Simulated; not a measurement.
## Magnetic state of EuCd2Sb2 from several starts

Does EuCd2Sb2 prefer parallel or opposed moments?

Method: PBEsol with U = 6 eV on Eu f; plane-wave spin-polarised DFT, collinear, default PAW files, self-consistent single point.

**1. Starting point**

It takes space group P-3m1 (No. 164, trigonal). The conventional cell has a = 4.744 Å, b = 4.744 Å, c = 7.705 Å, α = 90.00°, β = 90.00°, γ = 120.00°. Nearest to Eu lie 6 Sb at 3.33 Å. Cd has 4 Sb at 2.89 to 3.00 Å nearest. Nearest to Sb lie 4 Cd at 2.89 to 3.00 Å and 3 Eu at 3.33 Å. Farther neighbours are not listed.

As a file:

```cif
data_structure
_symmetry_space_group_name_H-M 'P 1'
_symmetry_Int_Tables_number 1
_cell_length_a 4.7439
_cell_length_b 4.7439
_cell_length_c 7.7045
_cell_angle_alpha 90.000
_cell_angle_beta 90.000
_cell_angle_gamma 120.000
_cell_volume 150.16
loop_
_atom_site_label
_atom_site_type_symbol
_atom_site_fract_x
_atom_site_fract_y
_atom_site_fract_z
_atom_site_occupancy
Eu1 Eu 0.00000 0.00000 0.00000 1
Cd2 Cd 0.66667 0.33333 0.36530 1
Cd3 Cd 0.33333 0.66667 0.63470 1
Sb4 Sb 0.66667 0.33333 0.75441 1
Sb5 Sb 0.33333 0.66667 0.24559 1
```

**2. Start 1: ferro +**

The first start has every moment pointing the same way.

input.yaml reads:

```yaml
crystal:
  lattice:
    - [4.7439215846, 0.0, 0.0]
    - [-2.3719607923, 4.1083566058, 0.0]
    - [0.0, 0.0, 7.70451817]
  atoms:
    - { symbol: Eu, position: [0.0, 0.0, 0.0], spin: 7.0 }
    - { symbol: Cd, position: [0.66666667, 0.33333333, 0.36530419] }
    - { symbol: Cd, position: [0.33333333, 0.66666667, 0.63469581] }
    - { symbol: Sb, position: [0.66666667, 0.33333333, 0.75441209] }
    - { symbol: Sb, position: [0.33333333, 0.66666667, 0.24558791] }
magnetization:
  spin_polarized: true
kpoints:
  mp_grid: { grid: [12, 12, 6] }
hamiltonian:
  xc: pbesol
  hubbard:
    sites: [{ species: Eu, l: f, u_eff: 6.0 }]
    projectors: ortho-atomic
scf:
  occupations: { method: fermi_dirac, width: 0.1 }
  lower_state_search: "off"
checkpoint:
  write: ground.run
  compress: false
  write_wavefunctions: false
  write_every: 100000
```

On the command line:

```console
dft run input.yaml --threads 4 --pin off --max-ram 8192MiB --backend cpu --events-out ev --progress --plain --runs-dir out
```

Numbers of over 12 decimals in the logs are rounded to 6 here.

The log of the run:

```text
Engine: dft, aarch64-unknown-linux-gnu
Pseudopotentials: kind: paw
Pseudopotential: Eu, paw, valence charge 17, recommended cutoff 420 eV (normal), Eu.paw
Pseudopotential: Cd, paw, valence charge 20, recommended cutoff 420 eV (normal), Cd.paw
Pseudopotential: Sb, paw, valence charge 15, recommended cutoff 420 eV (normal), Sb.paw
Functional definition: PBEsol
  exchange = pbesol_x
  correlation = pbesol_c
Crystal: 5 atoms, lattice volume = 150.159 Å³
Basis set: ecut = 420 eV, 2875 PW (Γ)
Bands: 57, of which v1, the nominal top of the filled ones, is band 44 counted from 1 (43 counted from 0)
Symmetry: 12 space group operations
Space group: P-3m1 (ITA 164), of the structure as read, at distance tolerance 5.3e-5 Å
Magnetic group: BNS 164.85 (UNI 1315), of the structure as read, at distance tolerance 5.3e-5 Å
k-points: 100 of 864
Non-local potential: Eu, projectors of the file, l = 0: 3, l = 1: 2, l = 2: 2, l = 3: 3
Non-local potential: Cd, projectors of the file, l = 0: 3, l = 1: 2, l = 2: 2, l = 3: 1
Non-local potential: Sb, projectors of the file, l = 0: 2, l = 1: 2, l = 2: 2, l = 3: 2
PAW form: soft (Blöchl's): semilocal exchange-correlation on the pseudo side does not see the compensation charge
PAW frozen core: Eu, regenerated for the run's functional, and the local potential with it (the file was generated under x = pbe(κ = 0.804, μ = 0.219515), c = pbe(β = 0.066725))
PAW frozen core: Cd, regenerated for the run's functional, and the local potential with it (the file was generated under x = pbe(κ = 0.804, μ = 0.219515), c = pbe(β = 0.066725))
PAW frozen core: Sb, regenerated for the run's functional, and the local potential with it (the file was generated under x = pbe(κ = 0.804, μ = 0.219515), c = pbe(β = 0.066725))
PAW one-centre angular grid: Eu, 590 points (default); XC on 64 Gauss nodes
PAW one-centre angular grid: Cd, 590 points (default); XC on 64 Gauss nodes
PAW one-centre angular grid: Sb, 590 points (default); XC on 64 Gauss nodes
Initial density: superposition of atomic densities (chi_scale 0.1, normalization cell)
Starting moments: Σ|m| = 7 μB on 1 of 5 sites
Initial wavefunctions: pseudopotential atomic-orbital guess
Functional: x = pbesol(κ = 0.804, μ = 0.123457), c = pbesol(β = 0.046)
SCF iter   1: F=—  HF=-37850.355322 eV  |F-HF|=—  |Δ(HF+E_count)|=         —  Δρ=1.71e-1 (↑1.71e-1 ↓1.27e-1)  dr2=8.03e0  dr2_m=3.01e1  M=7.029 μB ∫|m|=7.667 μB  β_m=1.00  ethr=3.10e-3  ⟨swp⟩=6.7  Hψ=40743  notcnv=0  defer=1
preconditioner: auto → Kerker (q_TF=auto, 2.491 Å⁻¹)  [metal: Δε(μ)=0.044 eV  Ē_g=9.825 eV  σ=0.100 eV  W_gap=0.11  n_scr=36 (ndim 8)  ℏωp=20.6 eV  f_vac=0.035  D(μ)=0.34/eV (n_scr^D=0)]
spin=Collinear: Kerker preconditioning applied to the charge; magnetization (m = ρ↑ − ρ↓) channel mixes plain (no charge-response kernel on spin).
SCF iter   2: F=—  HF=-37842.331079 eV  |F-HF|=—  |Δ(HF+E_count)|=    8.02e0  Δρ=3.39e-2 (↑3.39e-2 ↓1.63e-2)  dr2=3.62e0  dr2_m=6.55e-1  M=7.003 μB ∫|m|=7.398 μB  β_m=1.00  ethr=3.10e-3  ⟨swp⟩=3.0  Hψ=26717  notcnv=0  defer=967
SCF iter   3: F=—  HF=-37845.764205 eV  |F-HF|=—  |Δ(HF+E_count)|=    3.43e0  Δρ=7.30e-3 (↑7.30e-3 ↓6.16e-3)  dr2=9.35e-1  dr2_m=5.23e-3  M=6.999 μB ∫|m|=7.269 μB  β_m=1.00  ethr=3.10e-3  ⟨swp⟩=3.9  Hψ=22339  notcnv=0  defer=967
SCF iter   4: F=—  HF=-37847.238736 eV  |F-HF|=—  |Δ(HF+E_count)|=    1.47e0  Δρ=6.31e-3 (↑6.31e-3 ↓3.89e-3)  dr2=1.20e-1  dr2_m=6.75e-3  M=6.995 μB ∫|m|=7.226 μB  β_m=0.30  ethr=1.08e-3  ⟨swp⟩=3.5  Hψ=23347  notcnv=0  defer=868
SCF iter   5: F=—  HF=-37849.613501 eV  |F-HF|=—  |Δ(HF+E_count)|=    2.37e0  Δρ=3.31e-3 (↑1.68e-3 ↓3.31e-3)  dr2=4.59e-2  dr2_m=2.42e-3  M=6.996 μB ∫|m|=7.220 μB  β_m=1.00  ethr=1.38e-4  ⟨swp⟩=2.2  Hψ=19961  notcnv=0  defer=889
SCF iter   6: F=—  HF=-37850.349739 eV  |F-HF|=—  |Δ(HF+E_count)|=   7.36e-1  Δρ=4.16e-3 (↑4.16e-3 ↓1.17e-3)  dr2=1.98e-2  dr2_m=8.11e-3  M=6.993 μB ∫|m|=7.196 μB  β_m=0.30  ethr=5.27e-5  ⟨swp⟩=2.7  Hψ=20256  notcnv=0  defer=889
SCF iter   7: F=—  HF=-37850.659247 eV  |F-HF|=—  |Δ(HF+E_count)|=   3.10e-1  Δρ=2.55e-3 (↑2.55e-3 ↓1.24e-3)  dr2=8.65e-3  dr2_m=4.03e-3  M=6.994 μB ∫|m|=7.196 μB  β_m=1.00  ethr=2.28e-5  ⟨swp⟩=2.0  Hψ=18146  notcnv=0  defer=888
SCF iter   8: F=—  HF=-37850.816793 eV  |F-HF|=—  |Δ(HF+E_count)|=   1.58e-1  Δρ=7.52e-4 (↑7.52e-4 ↓3.86e-4)  dr2=1.47e-3  dr2_m=1.48e-4  M=6.994 μB ∫|m|=7.198 μB  β_m=1.00  ethr=9.94e-6  ⟨swp⟩=2.2  Hψ=17851  notcnv=0  defer=888
SCF iter   9: F=—  HF=-37850.880553 eV  |F-HF|=—  |Δ(HF+E_count)|=   6.38e-2  Δρ=1.63e-3 (↑1.63e-3 ↓4.39e-4)  dr2=4.17e-3  dr2_m=5.89e-4  M=6.995 μB ∫|m|=7.202 μB  β_m=1.00  ethr=1.69e-6  ⟨swp⟩=2.8  Hψ=19762  notcnv=0  defer=888
SCF iter  10: F=—  HF=-37850.906119 eV  |F-HF|=—  |Δ(HF+E_count)|=   2.56e-2  Δρ=3.46e-4 (↑3.46e-4 ↓1.77e-4)  dr2=9.15e-5  dr2_m=7.21e-5  M=6.994 μB ∫|m|=7.196 μB  β_m=1.00  ethr=1.69e-6  ⟨swp⟩=2.0  Hψ=19668  notcnv=0  defer=894
SCF iter  11: F=—  HF=-37850.921462 eV  |F-HF|=—  |Δ(HF+E_count)|=   1.53e-2  Δρ=1.34e-4 (↑8.87e-5 ↓1.34e-4)  dr2=4.39e-5  dr2_m=3.52e-6  M=6.995 μB ∫|m|=7.197 μB  β_m=0.30  ethr=1.05e-7  ⟨swp⟩=2.5  Hψ=20103  notcnv=0  defer=894
Mixer restart at iter 11: flushing history
spin-set hold released at iteration 11 (site moments contracting): the magnetisation degrees of freedom join the quasi-Newton model from the next iteration; the mixer history was flushed
SCF iter  12: F=—  HF=-37850.928437 eV  |F-HF|=—  |Δ(HF+E_count)|=   6.97e-3  Δρ=1.47e-4 (↑7.78e-5 ↓1.47e-4)  dr2=3.80e-5  dr2_m=8.62e-6  M=6.995 μB ∫|m|=7.196 μB  β_m=0.65  ethr=5.05e-8  ⟨swp⟩=2.1  Hψ=17814  notcnv=0  defer=894
SCF iter  13: F=—  HF=-37850.935543 eV  |F-HF|=—  |Δ(HF+E_count)|=   7.11e-3  Δρ=2.73e-4 (↑2.73e-4 ↓7.45e-5)  dr2=5.17e-5  dr2_m=4.07e-5  M=6.994 μB ∫|m|=7.195 μB  β_m=0.62  ethr=4.37e-8  ⟨swp⟩=3.0  Hψ=21857  notcnv=0  defer=894
SCF iter  14: F=—  HF=-37850.935525 eV  |F-HF|=—  |Δ(HF+E_count)|=   1.70e-5  Δρ=5.32e-5 (↑5.32e-5 ↓4.89e-5)  dr2=3.36e-6  dr2_m=3.27e-6  M=6.994 μB ∫|m|=7.195 μB  β_m=0.74  ethr=4.37e-8  ⟨swp⟩=2.0  Hψ=16206  notcnv=0  defer=894
SCF iter  15: F=—  HF=-37850.935531 eV  |F-HF|=—  |Δ(HF+E_count)|=   5.92e-6  Δρ=2.47e-5 (↑2.47e-5 ↓1.29e-5)  dr2=1.98e-6  dr2_m=3.26e-7  M=6.994 μB ∫|m|=7.195 μB  β_m=0.87  ethr=3.86e-9  ⟨swp⟩=2.0  Hψ=17853  notcnv=0  defer=894
SCF iter  16: F=—  HF=-37850.935532 eV  |F-HF|=—  |Δ(HF+E_count)|=   8.24e-7  Δρ=6.02e-6 (↑5.70e-6 ↓6.02e-6)  dr2=6.09e-7  dr2_m=2.13e-9  M=6.994 μB ∫|m|=7.196 μB  β_m=0.94  ethr=2.28e-9  ⟨swp⟩=2.0  Hψ=15027  notcnv=0  defer=894
SCF iter  17: F=—  HF=-37850.935533 eV  |F-HF|=—  |Δ(HF+E_count)|=   3.91e-7  Δρ=4.09e-6 (↑4.09e-6 ↓4.09e-6)  dr2=1.98e-7  dr2_m=2.36e-10  M=6.994 μB ∫|m|=7.196 μB  β_m=0.88  ethr=7.00e-10  ⟨swp⟩=2.0  Hψ=15474  notcnv=0  defer=894
SCF iter  18: F=-37850.935533 eV  HF=-37850.935533 eV  |F-HF|=2.73e-8  |Δ(HF+E_count)|=   6.20e-8  Δρ=1.30e-6 (↑1.29e-6 ↓1.30e-6)  dr2=5.33e-8  dr2_m=2.12e-10  M=6.994 μB ∫|m|=7.196 μB  ethr=1.15e-10  ⟨swp⟩=13.4  Hψ=48439  notcnv=0
SCF 1 converged in 18 iterations: F = -37850.935533 eV  dr2 = 5.33e-8
  greatest PAW one-centre occupation: 1.000 electrons in one spin orbital (limit 2), on the Cd atom at site 2 (counted from 0), in its partial waves of l = 0
SCF converged after 18 iterations
Magnetization: 6.9944 μB (46.9972 up, 40.0028 down)
Absolute magnetization: 7.1974 μB (∫|ρ↑−ρ↓|, with the PAW one-centre terms)
Spin contamination: 0.0255 ħ² per cell (⟨S²⟩ above its minimum at these occupations)
Per-site moments (μB) at R_I (Å): [(6.950418, 1.373184), (-0.00724894, 1.192142), (-0.00724894, 1.192142), (-0.023933, 1.192142), (-0.023933, 1.192142)]
Free energy (F): -37850.935533 eV
Harris-Foulkes:  -37850.935533 eV  (|F-HF|=2.73e-8)
Internal energy: -37850.927566 eV  (E = F + TS)
E sigma→0 (E₀):  -37850.931550 eV
Entropy (-TS):   -0.007966 eV (-1.593 meV/atom)
Fermi energy:    10.330744 eV
--- Per-component energies (eV) ---
  E_band       = -1304.300856
  E_kinetic    = 1773.720149
  E_local      = -12729.834725  (includes V_loc(G=0)·N_el)
  E_nonlocal   = 1287.723607
  E_hartree    = 5761.036521
  E_xc         = -800.108874
  E_vxc        = -835.648054  (∫ρ·V_xc dr)
  E_hubbard    = 0.124749  (on-site DFT+U / exact-exchange correction)
  E_vhub       = -20.671067  (the Hubbard potential's part of the band-sum identity)
  E_paw        = -23321.150937  (= ΣΔE_a)
  E_vpaw       = -2301.666086  (= ΣTr[D̂ρ^β])
  E_aug_tail   = 0.000020  (compensation charges beyond the density's cutoff)
  E_ewald      = -9824.372541
  E_core_change = 1.934465  (= ΣΔE_core)
  E_smearing   = -0.007966  (= −TS)
  E_closure    = -0.000000  (closes the sum)
  Σ components = -37850.935533   (vs F -37850.935533, Δ=0.00e0)
Occupation matrices written to <dir>
```

Wall time 48 s (4 threads of Arm Neoverse V1, shared host); peak memory 1.5 GiB; 3 min of CPU time.

The column dr2 measures how far the density is from self-consistency, as an energy; F and HF (Harris–Foulkes) agree once it is small.

Site moment by atom:

| atom | site moment (μB) |
| --- | --- |
| Eu1 | 6.95 |
| Cd2 | -0.01 |
| Cd3 | -0.01 |
| Sb4 | -0.02 |
| Sb5 | -0.02 |

The run ends ferromagnetic, with moments up to 6.95 μB.

**3. Order 2, typed as antiferro q=(0,1/2,0) +−**

Wavevectors q are in fractions of the reciprocal vectors of the first cell as typed.

Opposed moments come next; the k mesh has the same density, so that energies compare.

This order needs a doubled cell of 10 atoms.

input.yaml, the sections that differ from step 2:

```yaml
crystal:
  lattice:
    - [4.7439215846, 0.0, 0.0]
    - [-4.7439215846, 8.2167132116, 0.0]
    - [0.0, 0.0, 7.70451817]
  atoms:
    - { symbol: Eu, position: [0.0, 0.0, 0.0], spin: 7.0 }
    - { symbol: Eu, position: [0.0, 0.5, 0.0], spin: -7.0 }
    - { symbol: Cd, position: [0.66666667, 0.166666665, 0.36530419] }
    - { symbol: Cd, position: [0.66666667, 0.666666665, 0.36530419] }
    - { symbol: Cd, position: [0.33333333, 0.333333335, 0.63469581] }
    - { symbol: Cd, position: [0.33333333, 0.833333335, 0.63469581] }
    - { symbol: Sb, position: [0.66666667, 0.166666665, 0.75441209] }
    - { symbol: Sb, position: [0.66666667, 0.666666665, 0.75441209] }
    - { symbol: Sb, position: [0.33333333, 0.333333335, 0.24558791] }
    - { symbol: Sb, position: [0.33333333, 0.833333335, 0.24558791] }
kpoints:
  mp_grid: { grid: [12, 6, 6] }
# magnetization, hamiltonian, scf, checkpoint: as in step 2
```

The log of the run:

```text
[...]
Crystal: 10 atoms, lattice volume = 300.318 Å³
Basis set: ecut = 420 eV, 5813 PW (Γ)
Bands: 113, of which v1, the nominal top of the filled ones, is band 87 counted from 1 (86 counted from 0)
Symmetry: 4 space group operations
[...]
k-points: 134 of 432
[...]
Starting moments: Σ|m| = 14 μB on 2 of 10 sites
Starting magnetic order: antiferromagnet; a translation exchanges its spin sublattices: spin-degenerate at every k-point
[...]
SCF iter   1: F=—  HF=-75700.822546 eV  |F-HF|=—  |Δ(HF+E_count)|=         —  Δρ=1.50e-1 (↑1.50e-1 ↓1.50e-1)  dr2=1.62e1  dr2_m=6.01e1  M=0.000 μB ∫|m|=15.145 μB  β_m=1.00  ethr=3.10e-3  ⟨swp⟩=6.0  Hψ=53561  notcnv=0  defer=19
[...]
SCF iter   2: F=—  HF=-75684.637294 eV  |F-HF|=—  |Δ(HF+E_count)|=    1.62e1  Δρ=2.65e-2 (↑2.65e-2 ↓2.65e-2)  dr2=7.23e0  dr2_m=1.30e0  M=0.000 μB ∫|m|=14.715 μB  β_m=1.00  ethr=3.10e-3  ⟨swp⟩=3.0  Hψ=40237  notcnv=0  defer=1523
[...]
spin=Collinear: Resta preconditioning applied to the charge; magnetization (m = ρ↑ − ρ↓) channel mixes plain (no charge-response kernel on spin).
SCF iter   3: F=—  HF=-75691.420477 eV  |F-HF|=—  |Δ(HF+E_count)|=    6.78e0  Δρ=6.43e-3 (↑6.43e-3 ↓6.43e-3)  dr2=1.23e0  dr2_m=9.82e-3  M=0.000 μB ∫|m|=14.481 μB  β_m=1.00  ethr=3.10e-3  ⟨swp⟩=3.0  Hψ=29852  notcnv=0  defer=1479
[...]
SCF iter  10: F=—  HF=-75701.813473 eV  |F-HF|=—  |Δ(HF+E_count)|=   6.19e-2  Δρ=3.68e-4 (↑3.68e-4 ↓3.68e-4)  dr2=3.01e-4  dr2_m=2.84e-4  M=0.000 μB ∫|m|=14.344 μB  β_m=0.30  ethr=2.79e-7  ⟨swp⟩=3.0  Hψ=30309  notcnv=0  defer=1518
[...]
spin-set hold released at iteration 10 (settled: charge residual and site-moment steps within their bounds): the magnetisation degrees of freedom join the quasi-Newton model from the next iteration; the mixer history was flushed
SCF iter  11: F=—  HF=-75701.841474 eV  |F-HF|=—  |Δ(HF+E_count)|=   2.80e-2  Δρ=1.97e-4 (↑1.97e-4 ↓1.97e-4)  dr2=2.63e-5  dr2_m=1.00e-4  M=0.000 μB ∫|m|=14.345 μB  β_m=0.65  ethr=1.73e-7  ⟨swp⟩=2.2  Hψ=23808  notcnv=0  defer=1518
[...]
SCF iter  15: F=-75701.870708 eV  HF=-75701.870708 eV  |F-HF|=4.40e-8  |Δ(HF+E_count)|=   1.05e-6  Δρ=1.57e-6 (↑1.57e-6 ↓1.57e-6)  dr2=3.36e-8  dr2_m=2.24e-9  M=0.000 μB ∫|m|=14.342 μB  ethr=5.75e-11  ⟨swp⟩=14.6  Hψ=87546  notcnv=0
SCF 1 converged in 15 iterations: F = -75701.870708 eV  dr2 = 3.36e-8
[...]
SCF converged after 15 iterations
Magnetization: 0.0000 μB (87.0000 up, 87.0000 down)
Absolute magnetization: 14.3461 μB (∫|ρ↑−ρ↓|, with the PAW one-centre terms)
[...]
Per-site moments (μB) at R_I (Å): [(6.955618, 1.373184), (-6.955618, 1.373184), (0.00293212, 1.192142), (-0.00293212, 1.192142), (-0.00293212, 1.192142), (0.00293212, 1.192142), (-0.00208026, 1.192142), (0.00208026, 1.192142), (0.00208026, 1.192142), (-0.00208026, 1.192142)]
Free energy (F): -75701.870708 eV
[...]
Internal energy: -75701.854974 eV  (E = F + TS)
E sigma→0 (E₀):  -75701.862841 eV
Entropy (-TS):   -0.015733 eV (-1.573 meV/atom)
Fermi energy:    10.328600 eV
[...]
Occupation matrices written to <dir>
```

Run time: 2.2 min. Hardware: 4 threads; peak memory 5.9 GiB.

Site moment by atom:

| atom | site moment (μB) |
| --- | --- |
| Eu1 | 6.96 |
| Eu2 | -6.96 |
| Cd3 | 0.00 |
| Cd4 | 0.00 |
| Cd5 | 0.00 |
| Cd6 | 0.00 |
| Sb7 | 0.00 |
| Sb8 | 0.00 |
| Sb9 | 0.00 |
| Sb10 | 0.00 |

The run ends antiferromagnetic, with moments up to 6.96 μB.

**4. The states side by side**

Lowest of the starts tried; no proof of the ground state. Ranking, by row:

| typed order | final state | order kept | energy over the lowest (meV an atom) | energy (meV a magnetic atom) | largest moment (μB) | net moment (μB a cell) | atoms |
| --- | --- | --- | --- | --- | --- | --- | --- |
| ferro + | ferromagnetic | yes | 0 | 0 | 6.95 | 6.994 | 5 |
| antiferro q=(0,1/2,0) +- | antiferromagnetic | yes | 0.036 | 0.179 | 6.956 | 0 | 10 |

**5. Outcome**

| Quantity | Value |
| --- | --- |
| lowest state found | ferromagnetic (typed ferro +) |
| largest site moment in that state | 6.95 μB |
| net moment a cell in that state | 6.99 μB |
| next state | antiferromagnetic, 0.179 meV a magnetic atom higher |

**Reading.** Of the runs that finished, the ferromagnetic state from the start «ferro +» lies lowest, with moments up to 6.95 μB, 0.18 meV a magnetic atom below the next, an antiferromagnetic state. The two lowest states lie so close that the mesh, the functional or spin–orbit coupling could swap them. The moments on Eu change by no more than 1 % between the orders, so they keep their size. These are free energies at a smearing of 0.1 eV; extrapolated to zero width the step to the next state is 0.129 meV a magnetic atom.

To bear in mind: Only free energies at a smearing of 0.1 eV are compared; with states at the Fermi level the differences shift at zero width. Only 2 distinct collinear end states were compared; further patterns, canted and longer-period orders are not in the ranking. The cell is a computed entry of a database, at its computed volume; whether it is the phase that this substance takes at low temperature was not checked, so the results belong to this structure alone. The program's own search for lower states was off in the run that this rests on. The 4f shell is half filled, so it carries no orbital moment to first order.

[Logs and program files are shortened in this print: banners, set-up blocks, solver, clock and traceback lines can be left out without a mark of their own.]

[Logs are printed without paths, hosts, clocks, repeated set-up lines and the standing remarks that a program may print on its own settings, such as how far it seeks lower states.]

[Hosts, paths, dates, database ids (printed as entryN), source tags and the programs' standing remarks are cut or masked in the printed files.]

[Where a cell is said to come from a database of computed structures, the database is the Materials Project.]
